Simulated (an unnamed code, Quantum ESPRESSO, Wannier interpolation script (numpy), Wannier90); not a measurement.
# SbAs: intrinsic spin Hall effect, part 3 of 3

Wanted: a Wannier model of SbAs with spin–orbit coupling and its spin Hall conductivity.

Quantum ESPRESSO and Wannier90; PBE, plane waves, spinors with spin–orbit coupling; Wannier interpolation.

So far. Step 8 (Berry-phase sums): The model follows the run's bands within 1.09 eV of the Fermi energy to 28 meV r.m.s. and 138 meV at worst, inside the 50 and 400 meV that were set as limits. Step 8 (Berry-phase sums): On the meshes from coarse to fine the spin Hall component z:xy at 100 K reads 689, 664 and 656 (hbar/e) S/cm. The last step changes it by about 1 %, so at the Fermi energy the sum has settled for this model.

## (9) Spin Hall conductivity by postw90

Level of this step: PBE plane-wave DFT on spinors with spin-orbit coupling, PseudoDojo norm-conserving fully relativistic potentials; Wannier interpolation, rigid bands, intrinsic parts (Wannier90).

postw90 gives one component by its own formula, as a check of size and sign.

The input, w.win:

```
(the same file with)
berry = true
berry_task = shc
shc_method = qiao
berry_kmesh = 36 36 36
shc_alpha = 1
shc_beta = 2
shc_gamma = 3
kubo_adpt_smr = false
kubo_smr_fixed_en_width = 0.1
fermi_energy_min = 9.2216
fermi_energy_max = 11.2216
fermi_energy_step = 0.1
```

Run with:

```sh
> OMP_NUM_THREADS=1 mpirun -n 4 postw90.x w > shc.out
```

The log of the run:

```text
[excerpt: banners, tables of k-points and intermediate centres left out]
                                    SYSTEM
                                    ------
                              Lattice Vectors (Ang)
                    a_1     2.032714   1.173588   3.716594
                    a_2    -2.032714   1.173588   3.716594
                    a_3     0.000000  -2.347176   3.716594
                   Unit Cell Volume:      53.19715  (Ang^3)
                        Reciprocal-Space Vectors (Ang^-1)
                    b_1     1.545516   0.892304   0.563525
                    b_2    -1.545516   0.892304   0.563525
                    b_3    -0.000000  -1.784608   0.563525
 *----------------------------------------------------------------------------*
 |   Site       Fractional Coordinate          Cartesian Coordinate (Ang)     |
 +----------------------------------------------------------------------------+
 | sb   1   0.22910   0.22910   0.22910   |    0.00000   0.00000   2.55440    |
 | as   1   0.77090   0.77090   0.77090   |   -0.00000   0.00000   8.59536    |
 *----------------------------------------------------------------------------*
 *-------------------------------- POSTW90 -----------------------------------*
 |  Number of Wannier Functions               :                16             |
 |  Number of electrons per state             :                 1             |
 |  Scissor shift applied to conduction bands :             0.000             |
 |  Number of valence bands                   :       not defined             |
 |  Fermi energy     :      21 steps from    9.222 to   11.222 eV             |
 |  Output verbosity (1=low, 5=high)          :                 1             |
 |  Timing Level (1=low, 5=high)              :                 1             |
[... cut ...]
 | Completeness relation is fully satisfied [Eq. (B1), PRB 56, 12847 (1997)]  |
 +----------------------------------------------------------------------------+
 |                  b_k Vectors (Ang^-1) and Weights (Ang^2)                  |
 |                  ----------------------------------------                  |
 |            No.         b_k(x)      b_k(y)      b_k(z)        w_b           |
 |            ---        --------------------------------     --------        |
 +----------------------------------------------------------------------------+
 |                           b_k Directions (Ang^-1)                          |
 |                           -----------------------                          |
 |            No.           x           y           z                         |
 |            ---        --------------------------------                     |
 +----------------------------------------------------------------------------+
 Reading restart information from file w.chk :
 written on   at 01:30:22 ... done
 Reading overlaps from w.mmn in get_AA_R
 Computed and read Wannier centres different. This can happen for guiding_centres=T
 Reading spin matrices from w.spn in get_SS_R : Created
 Reading spin matrices from w.spn in get_SHC_R : Created
 Reading overlaps from w.mmn in get_SHC_R
 Properties calculated in module  b e r r y
   * Spin Hall Conductivity
     Qiao's SHC (Phys.Rev.B 98.214402)
     Fermi energy scan
 Calculation started
   k-points       wall      diff
 Interpolation grid: 36 36 36
 Using fixed smearing
       fixed smearing width    0.100 eV
 Output data files related to Spin Hall conductivity:
   * w-shc-fermiscan.dat
 All done: postw90 exiting
```

Hardware: 4 MPI ranks of Arm Neoverse V2, shared host.

T = 0 K, mesh [36, 36, 36]; the frozen window ends at +1.1 eV, and values beyond are untested. Spin Hall conductivity, z:xy against shift of the Fermi energy, zero at the Fermi energy typed for the model:

| shift of the Fermi energy (eV) | spin Hall conductivity, z:xy ((hbar/e) S/cm) |
| --- | --- |
| -1.000 | 121 |
| -0.900 | 109 |
| -0.800 | 148 |
| -0.700 | 165 |
| -0.600 | 166 |
| -0.500 | 197 |
| -0.400 | 176 |
| -0.300 | 252 |
| -0.200 | 184 |
| -0.100 | 369 |
| 0.000 | 432 |
| 0.100 | 758 |
| 0.200 | 894 |
| 0.300 | 915 |
| 0.400 | 872 |
| 0.500 | 631 |
| 0.600 | 523 |
| 0.700 | 422 |
| 0.800 | 441 |
| 0.900 | 501 |
| 1.000 | 394 |

The scan is centred on the Fermi energy typed for the model. At zero temperature and on this coarse mesh it is a rough check: at zero shift it gives 432, and the dense sum at 100 K gave 656 for this component, at a Fermi energy moved by +69 meV. The two also damp close pairs of states differently (0.1 and 0.02 eV), which matters where spin–orbit splittings are that small.

## (10) By hand

The volume an atom is 26.60 Å³, and its cube root, d = 2.99 Å, serves as a length scale. One conductance quantum over that length gives (e²/h)/d = 3.874×10⁻⁵ S / 2.99×10⁻⁸ cm = 1296 S/cm. The computed 656 (ħ/e) × S/cm is 0.51 of that. For a sample with a resistivity of 50 μΩ cm (σ = 2×10⁴ S/cm, a value assumed for the example) the spin Hall angle, θ = (2e/ħ) σ_s/σ, would be 2 × 656/20000 = 6.6 %; authors who leave out the factor 2 quote half of that.

## (11) What came out

```yaml
spin_hall_conductivity_z_xy_spin_current_field_at_100_k: 656 (hbar/e) S/cm
wannier_functions: 16, miss along the path 28 meV r.m.s. near the Fermi energy
```

**Reading.** The spin Hall conductivity z:xy is 656 (hbar/e) S/cm, a sizeable value. Within ±0.9 eV this spin Hall component is largest in size, about 1080, with the Fermi energy shifted by 0.20 eV; away from zero shift the mesh wasn't checked. The curvature on the map reaches about 38 Å². Only the intrinsic part is computed; wherever there are carriers, scattering adds side-jump and skew parts of either sign. The cell comes from a database of computed structures and need not be a phase that has been made.

[Logs and program files are shortened in this print: banners, set-up blocks, solver, clock and traceback lines can be left out without a mark of their own.]

[Logs are printed without paths, hosts, clocks, repeated set-up lines and the standing remarks that a program may print on its own settings, such as how far it seeks lower states.]

[Hosts, paths, dates, database ids (printed as entryN), source tags and the programs' standing remarks are cut or masked in the printed files.]

[Where a cell is said to come from a database of computed structures, the database is the Materials Project.]

[Lattice constants of own cells that a recipe calls measured were typed without a cited source.]

[This study's Quantum ESPRESSO runs used version 7.5.]
